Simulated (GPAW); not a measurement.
Planning a run of GPAW 26.7.0 on GeSe (Pnma). The input:

```python
import json
import numpy as np
from gpaw.mpi import world
from gpaw import GPAW

calc = GPAW('gs.gpw').fixed_density(kpts={'size': (2, 4, 4), 'gamma': True},
    nbands=179,
    convergence={'bands': 154},
    txt='nscf.txt')
calc.write('full.gpw', mode='all')
res = {}
kpts = calc.get_ibz_k_points()
res['kpts'] = kpts
res['eigenvalues'] = [calc.get_eigenvalues(kpt=k) for k in range(len(kpts))]
res['n_electrons'] = calc.get_number_of_electrons()

if world.rank == 0:
    with open('result.json', 'w') as f:
        json.dump(res, f, default=lambda x: x.tolist())
```

The database entry behind the starting cell differs from later determinations by our own check (about 0.3 % short), so it need not match the best structure at ambient conditions.

```sh
mpirun -n 4 gpaw python run.py
```

The stored states that it reads are on a 2×4×4 mesh. The structure is orthorhombic, space group Pnma (No. 62). The conventional cell has a = 10.790 Å, b = 3.820 Å, c = 4.380 Å, α = 90.00°, β = 90.00°, γ = 90.00°. Ge has 3 Se at 2.54 to 2.58 Å nearest. Nearest to Se lie 3 Ge at 2.54 to 2.58 Å. Farther neighbours and most contacts between anions are not listed.

Question: How long will it take on 4 MPI ranks of Intel Xeon 6975P-C (Granite Rapids), shared host, and how much memory?

It took 1.7 min; on shared hardware allow 51 s to 3.4 min. Peak host memory was 1.2 GiB.

[Paths, hosts, dates, memory and timing lines, banners, echoed tables and standing remarks are left out of the program output.]

[Logs are printed without paths, hosts, clocks, repeated set-up lines and the standing remarks that a program may print on its own settings, such as how far it seeks lower states.]

[Runs of the session that timed out or met a known fault of the program may be left out.]

[Hosts, paths, dates, database ids (printed as entryN), source tags and the programs' standing remarks are cut or masked in the printed files.]
